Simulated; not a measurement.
# CeAgSb2: parallel and opposed starts, part 2 of 3

Wanted: the moments of CeAgSb2 and the energy of each order that was tried.

Plane-wave spin-polarised DFT; first run at PBE with U = 6 eV on Ce f; each input names its own settings.

So far, largest site moment (μB): step 2 (order 1, typed as ferro ++) 0.998.

In doubt: a part-filled 4f shell, where there is one, can sit in one of many states, so energies may not be the lowest and differences between runs may mislead.

### Step 3. Run 2 (antiferro q=(0,0,1/2) +−+−)

Level of this step: PBE with U = 6 eV on Ce f; plane-wave spin-polarised DFT, collinear, default PAW files, self-consistent single point.

Wavevectors q are in fractions of the reciprocal vectors of the first cell as typed.

Now an order with opposed moments, at the same cutoff and smearing.

To compare like with like, the orbital state of the lowest run so far is carried over.

This order needs a doubled cell of 16 atoms.

File input.yaml:

```yaml
crystal:
  lattice:
    - [4.3641, 0.0, 0.0]
    - [0.0, 4.3641, 0.0]
    - [0.0, 0.0, 21.444]
  atoms:
    - { symbol: Ce, position: [0.5, 0.0, 0.11894], spin: 1.0 }
    - { symbol: Ce, position: [0.5, 0.0, 0.61894], spin: -1.0 }
    - { symbol: Ce, position: [0.0, 0.5, 0.38106], spin: 1.0 }
    - { symbol: Ce, position: [0.0, 0.5, 0.88106], spin: -1.0 }
    - { symbol: Ag, position: [0.0, 0.0, 0.25] }
    - { symbol: Ag, position: [0.0, 0.0, 0.75] }
    - { symbol: Ag, position: [0.5, 0.5, 0.25] }
    - { symbol: Ag, position: [0.5, 0.5, 0.75] }
    - { symbol: Sb, position: [0.0, 0.0, 0.0] }
    - { symbol: Sb, position: [0.0, 0.0, 0.5] }
    - { symbol: Sb, position: [0.5, 0.5, 0.0] }
    - { symbol: Sb, position: [0.5, 0.5, 0.5] }
    - { symbol: Sb, position: [0.5, 0.0, 0.336815] }
    - { symbol: Sb, position: [0.5, 0.0, 0.836815] }
    - { symbol: Sb, position: [0.0, 0.5, 0.163185] }
    - { symbol: Sb, position: [0.0, 0.5, 0.663185] }
magnetization:
  spin_polarized: true
kpoints:
  mp_grid: { grid: [8, 8, 2] }
hamiltonian:
  xc: pbe
  hubbard:
    occupation_matrices:
      a0_more:
        matrix:
          - [0.0035, 0.0, 0.0, 0.0, -0.0001, 0.0, 0.0]
          - [0.0, 0.3183, -0.3118, 0.0, 0.0, -0.2371, -0.2394]
          - [0.0, -0.3118, 0.3183, 0.0, 0.0, 0.2394, 0.2371]
          - [0.0, 0.0, 0.0, 0.0066, 0.0, 0.0, 0.0]
          - [-0.0001, 0.0, 0.0, 0.0, 0.0057, 0.0, 0.0]
          - [0.0, -0.2371, 0.2394, 0.0, 0.0, 0.1895, 0.1844]
          - [0.0, -0.2394, 0.2371, 0.0, 0.0, 0.1844, 0.1895]
      a0_less:
        matrix:
          - [0.0032, 0.0, 0.0, 0.0, 0.0, 0.0, 0.0]
          - [0.0, 0.0055, 0.0002, 0.0, 0.0, 0.0024, 0.0001]
          - [0.0, 0.0002, 0.0055, 0.0, 0.0, -0.0001, -0.0024]
          - [0.0, 0.0, 0.0, 0.0063, 0.0, 0.0, 0.0]
          - [0.0, 0.0, 0.0, 0.0, 0.005, 0.0, 0.0]
          - [0.0, 0.0024, -0.0001, 0.0, 0.0, 0.0046, 0.0]
          - [0.0, 0.0001, -0.0024, 0.0, 0.0, 0.0, 0.0046]
      a1_more:
        matrix:
          - [0.0035, 0.0, 0.0, 0.0, 0.0001, 0.0, 0.0]
          - [0.0, 0.3183, 0.3118, 0.0, 0.0, -0.2371, 0.2394]
          - [0.0, 0.3118, 0.3183, 0.0, 0.0, -0.2394, 0.2371]
          - [0.0, 0.0, 0.0, 0.0066, 0.0, 0.0, 0.0]
          - [0.0001, 0.0, 0.0, 0.0, 0.0057, 0.0, 0.0]
          - [0.0, -0.2371, -0.2394, 0.0, 0.0, 0.1895, -0.1844]
          - [0.0, 0.2394, 0.2371, 0.0, 0.0, -0.1844, 0.1895]
      a1_less:
        matrix:
          - [0.0032, 0.0, 0.0, 0.0, 0.0, 0.0, 0.0]
          - [0.0, 0.0055, -0.0002, 0.0, 0.0, 0.0024, -0.0001]
          - [0.0, -0.0002, 0.0055, 0.0, 0.0, 0.0001, -0.0024]
          - [0.0, 0.0, 0.0, 0.0063, 0.0, 0.0, 0.0]
          - [0.0, 0.0, 0.0, 0.0, 0.005, 0.0, 0.0]
          - [0.0, 0.0024, 0.0001, 0.0, 0.0, 0.0046, 0.0]
          - [0.0, -0.0001, -0.0024, 0.0, 0.0, 0.0, 0.0046]
    sites:
      - { site: 0, l: f, u_eff: 6.0, starting_ns: [{ spin: up, occupation_matrix: a0_more }, { spin: down, occupation_matrix: a0_less }] }
      - { site: 1, l: f, u_eff: 6.0, starting_ns: [{ spin: up, occupation_matrix: a0_less }, { spin: down, occupation_matrix: a0_more }] }
      - { site: 2, l: f, u_eff: 6.0, starting_ns: [{ spin: up, occupation_matrix: a1_more }, { spin: down, occupation_matrix: a1_less }] }
      - { site: 3, l: f, u_eff: 6.0, starting_ns: [{ spin: up, occupation_matrix: a1_less }, { spin: down, occupation_matrix: a1_more }] }
scf:
  occupations: { method: fermi_dirac, width: 0.1 }
  lower_state_search: "off"
checkpoint:
  write: ground.run
  compress: false
  write_wavefunctions: false
  write_every: 100000
```

On the command line:

```
$ dft run input.yaml --threads 4 --pin off --max-ram 8192MiB --backend cpu --events-out ev --progress --plain --runs-dir out
```

Numbers of over 12 decimals in the logs are rounded to 6 here.

The log of the run:

```text
Warning: crystal.symmetry: narrowed to the stabiliser of the occupation matrices — unitary ops 16 → 8, anti-unitary 16 → 8; lowered by the specified shells (site 0, l: f), (site 1, l: f), (site 2, l: f), (site 3, l: f); largest admitted image defect 3.3e-16, smallest excluded 6.2e-1 — at a splitting's scale: the group the occupation matrices' own texture admits
[...]
band count auto-derived: 158, from the close of a first SCF at 149 (N_el = 244.0; filled up to band 122; 149 by the electrons, moments and atoms)
[...]
Crystal: 16 atoms, lattice volume = 408.409 Å³
Basis set: ecut = 420 eV, 8063 PW (Γ)
Bands: 149, of which v1, the nominal top of the filled ones, is band 122 counted from 1 (121 counted from 0)
Symmetry: 8 space group operations
k-points: 30 of 128
[...]
Starting moments: Σ|m| = 4 μB on 4 of 16 sites
[...]
SCF iter   1: F=—  HF=-108558.169631 eV  |F-HF|=—  |Δ(HF+E_count)|=         —  Δρ=6.07e-2 (↑6.07e-2 ↓6.07e-2)  dr2=6.75e1  dr2_m=2.14e0  M=0.000 μB ∫|m|=4.156 μB  β_m=1.00  ethr=3.10e-3  ⟨swp⟩=8.4  Hψ=20682  notcnv=0  defer=25
[...]
SCF iter   5: F=—  HF=-108548.528064 eV  |F-HF|=—  |Δ(HF+E_count)|=   3.28e-3  Δρ=2.74e-3 (↑2.74e-3 ↓2.74e-3)  dr2=3.71e-1  dr2_m=6.66e-4  M=0.000 μB ∫|m|=4.442 μB  β_m=0.30  ethr=2.89e-4  ⟨swp⟩=5.9  Hψ=9730  notcnv=0  defer=295
[...]
spin-set hold released at iteration 5 (site moments contracting): the magnetisation degrees of freedom join the quasi-Newton model from the next iteration; the mixer history was flushed
SCF iter   6: F=—  HF=-108548.541045 eV  |F-HF|=—  |Δ(HF+E_count)|=   1.30e-2  Δρ=1.52e-3 (↑1.52e-3 ↓1.52e-3)  dr2=2.06e-1  dr2_m=2.53e-4  M=0.000 μB ∫|m|=4.441 μB  β_m=0.55  ethr=1.52e-4  ⟨swp⟩=2.1  Hψ=4691  notcnv=0  defer=286
[...]
SCF iter  15: F=-108548.552892 eV  HF=-108548.552892 eV  |F-HF|=1.86e-8  |Δ(HF+E_count)|=   6.60e-7  Δρ=1.29e-6 (↑1.29e-6 ↓1.29e-6)  dr2=2.68e-8  dr2_m=1.95e-9  M=0.000 μB ∫|m|=4.433 μB  ethr=9.11e-12  ⟨swp⟩=6.2  Hψ=17162  notcnv=0
SCF 1, on 149 bands, converged in 15 iterations: F = -108548.552892 eV; the run's SCF on all bands comes behind
[...]
The result of the SCF on 149 bands, without forces or a stress, told ahead of the SCF on all bands, whose result is the run's:
SCF converged after 15 iterations
Magnetization: 0.0000 μB (122.0000 up, 122.0000 down)
Absolute magnetization: 4.3660 μB (∫|ρ↑−ρ↓|, with the PAW one-centre terms)
[...]
Per-site moments (μB) at R_I (Å): [(1.002219, 1.331735), (-1.002219, 1.331735), (1.002219, 1.331735), (-1.002219, 1.331735), (-0.00265647, 1.183172), (0.00265647, 1.183172), (-0.00265647, 1.183172), (0.00265647, 1.183172), (1.6974211691327236e-17, 1.272927), (-6.741637564948386e-18, 1.272927), (6.503468976290247e-18, 1.272927), (2.725785163187629e-18, 1.272927), (-0.00890208, 1.183172), (0.00890208, 1.183172), (-0.00890208, 1.183172), (0.00890208, 1.183172)]
Free energy (F): -108548.552892 eV
[...]
Internal energy: -108548.400493 eV  (E = F + TS)
E sigma→0 (E₀):  -108548.476692 eV
Entropy (-TS):   -0.152399 eV (-9.525 meV/atom)
Fermi energy:    13.052964 eV
[...]
--- Specified on-site occupations, and those of the state reported ---
  electrons in the specified blocks: 4.2644 specified, 4.2636 found
  site 1 (l=f) ↓: largest change of an orbital's occupation 0.0001; electrons 1.0314 specified, 1.0313 found; spectral distance 0.0001
  site 2 (l=f) ↑: largest change of an orbital's occupation 0.0001; electrons 1.0314 specified, 1.0313 found; spectral distance 0.0001
[...]
--- Band table (eV; the first three rows and the last of 60) ---
  k-point 0 ↑: bands = [... 118 lower, 13.1545, 13.3366, 13.4543, 13.4543, 13.5406, 13.5406, 15.0889, 15.1460, ... 23 higher]
  k-point 1 ↑: bands = [... 118 lower, 13.2457, 13.2551, 13.4873, 13.4873, 13.5091, 13.5091, 15.1440, 15.1742, ... 23 higher]
  k-point 2 ↑: bands = [... 118 lower, 12.5786, 12.9579, 13.1056, 13.1803, 13.7444, 14.0382, 14.6840, 14.7416, ... 23 higher]
  k-point 29 ↓: bands = [... 118 lower, 11.2512, 11.2512, 11.2634, 11.2634, 15.1635, 15.1635, 15.2384, 15.2384, ... 23 higher]
Bands: 158, of which v1, the nominal top of the filled ones, is band 122 counted from 1 (121 counted from 0)
[...]
Starting moments: Σ|m| = 4 μB on 4 of 16 sites; this step starts from the density that it was given
iter 1 solved again at ethr=3.19e-7 eV; its pass at ethr=3.10e-3 eV (dr2=7.79e-4 eV) is discarded
SCF iter   1: F=—  HF=-108548.552894 eV  |F-HF|=—  |Δ(HF+E_count)|=         —  Δρ=1.61e-6 (↑1.61e-6 ↓1.61e-6)  dr2=3.94e-8  dr2_m=1.97e-9  M=0.000 μB ∫|m|=4.433 μB  β_m=0.30  ethr=3.19e-7  ⟨swp⟩=4.3  Hψ=31786  notcnv=0
eigensolver tolerance schedule: the retry pair's looser diagonalisation over-reported the residual by 19775.33 of it (diagonalisation noise at an unbounded share of the residual, at the tolerance the schedule requests for it); recorded, not acted on — ethr = c·dr2/N_el stays at c = 1.0e-1
[...]
SCF iter   2: F=-108548.552892 eV  HF=-108548.552892 eV  |F-HF|=1.43e-8  |Δ(HF+E_count)|=   2.00e-6  Δρ=1.20e-6 (↑1.20e-6 ↓1.20e-6)  dr2=2.38e-8  dr2_m=1.79e-9  M=0.000 μB ∫|m|=4.433 μB  ethr=1.62e-11  ⟨swp⟩=10.8  Hψ=25172  notcnv=0
SCF 2 converged in 2 iterations: F = -108548.552892 eV  dr2 = 2.38e-8
[...]
SCF converged after 17 iterations (15 of them on 149 bands)
Magnetization: 0.0000 μB (122.0000 up, 122.0000 down)
Absolute magnetization: 4.3660 μB (∫|ρ↑−ρ↓|, with the PAW one-centre terms)
[...]
Per-site moments (μB) at R_I (Å): [(1.002219, 1.331735), (-1.002219, 1.331735), (1.002219, 1.331735), (-1.002219, 1.331735), (-0.00265647, 1.183172), (0.00265647, 1.183172), (-0.00265647, 1.183172), (0.00265647, 1.183172), (-4.3941672302158985e-17, 1.272927), (5.762162451194126e-17, 1.272927), (8.051039133166281e-17, 1.272927), (-6.383533305023237e-17, 1.272927), (-0.00890205, 1.183172), (0.00890205, 1.183172), (-0.00890205, 1.183172), (0.00890205, 1.183172)]
Free energy (F): -108548.552892 eV
[...]
Internal energy: -108548.400493 eV  (E = F + TS)
E sigma→0 (E₀):  -108548.476692 eV
Entropy (-TS):   -0.152399 eV (-9.525 meV/atom)
Fermi energy:    13.052964 eV
[...]
--- Specified on-site occupations, and those of the state reported ---
  electrons in the specified blocks: 4.2644 specified, 4.2636 found
[...]
--- Band table (eV; the first three rows and the last of 60) ---
  k-point 0 ↑: bands = [... 118 lower, 13.1545, 13.3366, 13.4543, 13.4543, 13.5406, 13.5406, 15.0889, 15.1460, ... 32 higher]
  k-point 1 ↑: bands = [... 118 lower, 13.2457, 13.2551, 13.4873, 13.4873, 13.5091, 13.5091, 15.1440, 15.1743, ... 32 higher]
  k-point 2 ↑: bands = [... 118 lower, 12.5786, 12.9579, 13.1056, 13.1803, 13.7444, 14.0382, 14.6840, 14.7416, ... 32 higher]
  k-point 29 ↓: bands = [... 118 lower, 11.2512, 11.2512, 11.2634, 11.2634, 15.1635, 15.1635, 15.2384, 15.2384, ... 32 higher]
Occupation matrices written to <dir>
```

The job ended after 2.9 min (4 threads of Arm Neoverse V2, shared host; peak memory 3.4 GiB).

Site moment by atom:

| atom | site moment (μB) |
| --- | --- |
| Ce1 | 1.00 |
| Ce2 | -1.00 |
| Ce3 | 1.00 |
| Ce4 | -1.00 |
| Ag5 | 0.00 |
| Ag6 | 0.00 |
| Ag7 | 0.00 |
| Ag8 | 0.00 |
| Sb9 | 0.00 |
| Sb10 | 0.00 |
| Sb11 | 0.00 |
| Sb12 | 0.00 |
| Sb13 | -0.01 |
| Sb14 | 0.01 |
| Sb15 | -0.01 |
| Sb16 | 0.01 |

The run ends antiferromagnetic, with moments up to 1.00 μB, 0.0798 meV an atom below the first run in free energy.

### Step 4. Order 3, typed as antiferro q=(0,1/2,0) +−+−

To compare like with like, the orbital state of the lowest run so far is carried over.

The cell is doubled to 16 atoms to hold this order.

This run holds the same structure in another cell (b 4.364 → 8.728 Å, c 21.444 → 10.722 Å).

File input.yaml:

```yaml
crystal:
  lattice:
    - [4.3641, 0.0, 0.0]
    - [0.0, 8.7282, 0.0]
    - [0.0, 0.0, 10.722]
  atoms:
    - { symbol: Ce, position: [0.5, 0.0, 0.23788], spin: 1.0 }
    - { symbol: Ce, position: [0.5, 0.5, 0.23788], spin: -1.0 }
    - { symbol: Ce, position: [0.0, 0.25, 0.76212], spin: 1.0 }
    - { symbol: Ce, position: [0.0, 0.75, 0.76212], spin: -1.0 }
    - { symbol: Ag, position: [0.0, 0.0, 0.5] }
    - { symbol: Ag, position: [0.0, 0.5, 0.5] }
    - { symbol: Ag, position: [0.5, 0.25, 0.5] }
    - { symbol: Ag, position: [0.5, 0.75, 0.5] }
    - { symbol: Sb, position: [0.0, 0.0, 0.0] }
    - { symbol: Sb, position: [0.0, 0.5, 0.0] }
    - { symbol: Sb, position: [0.5, 0.25, 0.0] }
    - { symbol: Sb, position: [0.5, 0.75, 0.0] }
    - { symbol: Sb, position: [0.5, 0.0, 0.67363] }
    - { symbol: Sb, position: [0.5, 0.5, 0.67363] }
    - { symbol: Sb, position: [0.0, 0.25, 0.32637] }
    - { symbol: Sb, position: [0.0, 0.75, 0.32637] }
magnetization:
  spin_polarized: true
kpoints:
  mp_grid: { grid: [8, 4, 4] }
hamiltonian:
  xc: pbe
  hubbard:
    occupation_matrices:
      a0_more:
        matrix:
          - [0.0035, 0.0, 0.0, 0.0, -0.0001, 0.0, 0.0]
          - [0.0, 0.3182, -0.3118, 0.0, 0.0, -0.2371, -0.2394]
          - [0.0, -0.3118, 0.3182, 0.0, 0.0, 0.2394, 0.2371]
          - [0.0, 0.0, 0.0, 0.0067, 0.0, 0.0, 0.0]
          - [-0.0001, 0.0, 0.0, 0.0, 0.0057, 0.0, 0.0]
          - [0.0, -0.2371, 0.2394, 0.0, 0.0, 0.1895, 0.1844]
          - [0.0, -0.2394, 0.2371, 0.0, 0.0, 0.1844, 0.1895]
      a0_less:
        matrix:
          - [0.0032, 0.0, 0.0, 0.0, 0.0, 0.0, 0.0]
          - [0.0, 0.0055, 0.0002, 0.0, 0.0, 0.0024, 0.0001]
          - [0.0, 0.0002, 0.0055, 0.0, 0.0, -0.0001, -0.0024]
          - [0.0, 0.0, 0.0, 0.0062, 0.0, 0.0, 0.0]
          - [0.0, 0.0, 0.0, 0.0, 0.005, 0.0, 0.0]
          - [0.0, 0.0024, -0.0001, 0.0, 0.0, 0.0046, 0.0]
          - [0.0, 0.0001, -0.0024, 0.0, 0.0, 0.0, 0.0046]
      a1_more:
        matrix:
          - [0.0035, 0.0, 0.0, 0.0, 0.0001, 0.0, 0.0]
          - [0.0, 0.3182, 0.3118, 0.0, 0.0, -0.2371, 0.2394]
          - [0.0, 0.3118, 0.3182, 0.0, 0.0, -0.2394, 0.2371]
          - [0.0, 0.0, 0.0, 0.0067, 0.0, 0.0, 0.0]
          - [0.0001, 0.0, 0.0, 0.0, 0.0057, 0.0, 0.0]
          - [0.0, -0.2371, -0.2394, 0.0, 0.0, 0.1895, -0.1844]
          - [0.0, 0.2394, 0.2371, 0.0, 0.0, -0.1844, 0.1895]
      a1_less:
        matrix:
          - [0.0032, 0.0, 0.0, 0.0, 0.0, 0.0, 0.0]
          - [0.0, 0.0055, -0.0002, 0.0, 0.0, 0.0024, -0.0001]
          - [0.0, -0.0002, 0.0055, 0.0, 0.0, 0.0001, -0.0024]
          - [0.0, 0.0, 0.0, 0.0062, 0.0, 0.0, 0.0]
          - [0.0, 0.0, 0.0, 0.0, 0.005, 0.0, 0.0]
          - [0.0, 0.0024, 0.0001, 0.0, 0.0, 0.0046, 0.0]
          - [0.0, -0.0001, -0.0024, 0.0, 0.0, 0.0, 0.0046]
    sites:
      - { site: 0, l: f, u_eff: 6.0, starting_ns: [{ spin: up, occupation_matrix: a0_more }, { spin: down, occupation_matrix: a0_less }] }
      - { site: 1, l: f, u_eff: 6.0, starting_ns: [{ spin: up, occupation_matrix: a0_less }, { spin: down, occupation_matrix: a0_more }] }
      - { site: 2, l: f, u_eff: 6.0, starting_ns: [{ spin: up, occupation_matrix: a1_more }, { spin: down, occupation_matrix: a1_less }] }
      - { site: 3, l: f, u_eff: 6.0, starting_ns: [{ spin: up, occupation_matrix: a1_less }, { spin: down, occupation_matrix: a1_more }] }
scf:
  occupations: { method: fermi_dirac, width: 0.1 }
  lower_state_search: "off"
checkpoint:
  write: ground.run
  compress: false
  write_wavefunctions: false
  write_every: 100000
```

The log of the run:

```text
Warning: crystal.symmetry: narrowed to the stabiliser of the occupation matrices — unitary ops 4 → 2, anti-unitary 4 → 2; lowered by the specified shells (site 0, l: f), (site 1, l: f), (site 2, l: f), (site 3, l: f); largest admitted image defect 1.1e-16, smallest excluded 6.2e-1 — at a splitting's scale: the group the occupation matrices' own texture admits
[...]
k-point 1 ↑: bands = [... 118 lower, 12.3764, 12.3768, 12.8748, 12.8754, 13.2461, 13.4983, 13.4984, 14.9185, ... 32 higher]
  k-point 2 ↑: bands = [... 118 lower, 12.4581, 12.4582, 13.1486, 13.3033, 13.3039, 13.5399, 13.5400, 14.4256, ... 32 higher]
  k-point 49 ↓: bands = [... 118 lower, 12.2704, 12.2704, 12.2804, 12.2804, 14.2623, 14.2623, 14.3686, 14.3686, ... 32 higher]
Occupation matrices written to <dir>
[key lines of the parts left out:]
SCF converged after 17 iterations (15 of them on 149 bands)
Magnetization: 0.0000 μB (122.0000 up, 122.0000 down)
Free energy (F): -108548.553151 eV
Fermi energy:    13.052682 eV
```

The job ended after 4.3 min (4 threads; peak memory 4.9 GiB).

The run was cut off at the time limit after its SCF loop had closed; no result of it is taken.

### Step 5. Start 4: antiferro +−

A self-consistent run from these starting moments shows which magnetic state they lead to.

To compare like with like, the orbital state of the lowest run so far is carried over.

Edit input.yaml of step 4 so:

```diff
@@ -3,3 +3,3 @@
     - [4.3641, 0.0, 0.0]
-    - [0.0, 8.7282, 0.0]
+    - [0.0, 4.3641, 0.0]
     - [0.0, 0.0, 10.722]
@@ -7,17 +7,9 @@
     - { symbol: Ce, position: [0.5, 0.0, 0.23788], spin: 1.0 }
-    - { symbol: Ce, position: [0.5, 0.5, 0.23788], spin: -1.0 }
-    - { symbol: Ce, position: [0.0, 0.25, 0.76212], spin: 1.0 }
-    - { symbol: Ce, position: [0.0, 0.75, 0.76212], spin: -1.0 }
+    - { symbol: Ce, position: [0.0, 0.5, 0.76212], spin: -1.0 }
     - { symbol: Ag, position: [0.0, 0.0, 0.5] }
-    - { symbol: Ag, position: [0.0, 0.5, 0.5] }
-    - { symbol: Ag, position: [0.5, 0.25, 0.5] }
-    - { symbol: Ag, position: [0.5, 0.75, 0.5] }
+    - { symbol: Ag, position: [0.5, 0.5, 0.5] }
     - { symbol: Sb, position: [0.0, 0.0, 0.0] }
-    - { symbol: Sb, position: [0.0, 0.5, 0.0] }
-    - { symbol: Sb, position: [0.5, 0.25, 0.0] }
-    - { symbol: Sb, position: [0.5, 0.75, 0.0] }
+    - { symbol: Sb, position: [0.5, 0.5, 0.0] }
     - { symbol: Sb, position: [0.5, 0.0, 0.67363] }
-    - { symbol: Sb, position: [0.5, 0.5, 0.67363] }
-    - { symbol: Sb, position: [0.0, 0.25, 0.32637] }
-    - { symbol: Sb, position: [0.0, 0.75, 0.32637] }
+    - { symbol: Sb, position: [0.0, 0.5, 0.32637] }
 magnetization:
@@ -25,3 +17,3 @@
 kpoints:
-  mp_grid: { grid: [8, 4, 4] }
+  mp_grid: { grid: [8, 8, 4] }
 hamiltonian:
@@ -68,5 +60,3 @@
       - { site: 0, l: f, u_eff: 6.0, starting_ns: [{ spin: up, occupation_matrix: a0_more }, { spin: down, occupation_matrix: a0_less }] }
-      - { site: 1, l: f, u_eff: 6.0, starting_ns: [{ spin: up, occupation_matrix: a0_less }, { spin: down, occupation_matrix: a0_more }] }
-      - { site: 2, l: f, u_eff: 6.0, starting_ns: [{ spin: up, occupation_matrix: a1_more }, { spin: down, occupation_matrix: a1_less }] }
-      - { site: 3, l: f, u_eff: 6.0, starting_ns: [{ spin: up, occupation_matrix: a1_less }, { spin: down, occupation_matrix: a1_more }] }
+      - { site: 1, l: f, u_eff: 6.0, starting_ns: [{ spin: up, occupation_matrix: a1_less }, { spin: down, occupation_matrix: a1_more }] }
 scf:
```

The log of the run:

```text
[...]
Crystal: 8 atoms, lattice volume = 204.204 Å³
Basis set: ecut = 420 eV, 4035 PW (Γ)
Bands: 75, of which v1, the nominal top of the filled ones, is band 61 counted from 1 (60 counted from 0)
Symmetry: 4 space group operations
k-points: 63 of 256 (time reversal used)
[...]
Starting moments: Σ|m| = 2 μB on 2 of 8 sites
[...]
k-point 1 ↑: bands = [... 57 lower, 11.8206, 11.9616, 13.2505, 13.4956, 13.5007, 15.1594, 15.2017, 15.2282, ... 15 higher]
  k-point 2 ↑: bands = [... 57 lower, 11.7326, 11.8981, 13.1548, 13.5374, 13.5414, 15.0906, 15.1605, 15.2884, ... 15 higher]
  k-point 62 ↓: bands = [... 57 lower, 11.0513, 11.0577, 11.2390, 11.2530, 14.7786, 14.8416, 15.8862, 16.0191, ... 15 higher]
Occupation matrices written to <dir>
[key lines of the parts left out:]
SCF converged after 16 iterations (14 of them on 75 bands)
Magnetization: -0.0000 μB (61.0000 up, 61.0000 down)
Free energy (F): -54274.276307 eV
Fermi energy:    13.053067 eV
```

The job ended after 2.1 min (4 threads; peak memory 1.9 GiB; 8.5 min of CPU time).

The run ends antiferromagnetic, with moments up to 1.00 μB, 0.0625 meV an atom below the first run in free energy.

(Continued in part 3 of 3.)

[Logs and program files are shortened in this print: banners, set-up blocks, solver, clock and traceback lines can be left out without a mark of their own.]

[Logs are printed without paths, hosts, clocks, repeated set-up lines and the standing remarks that a program may print on its own settings, such as how far it seeks lower states.]

[Hosts, paths, dates, database ids (printed as entryN), source tags and the programs' standing remarks are cut or masked in the printed files.]

[Where a cell is said to come from a database of computed structures, the database is the Materials Project.]
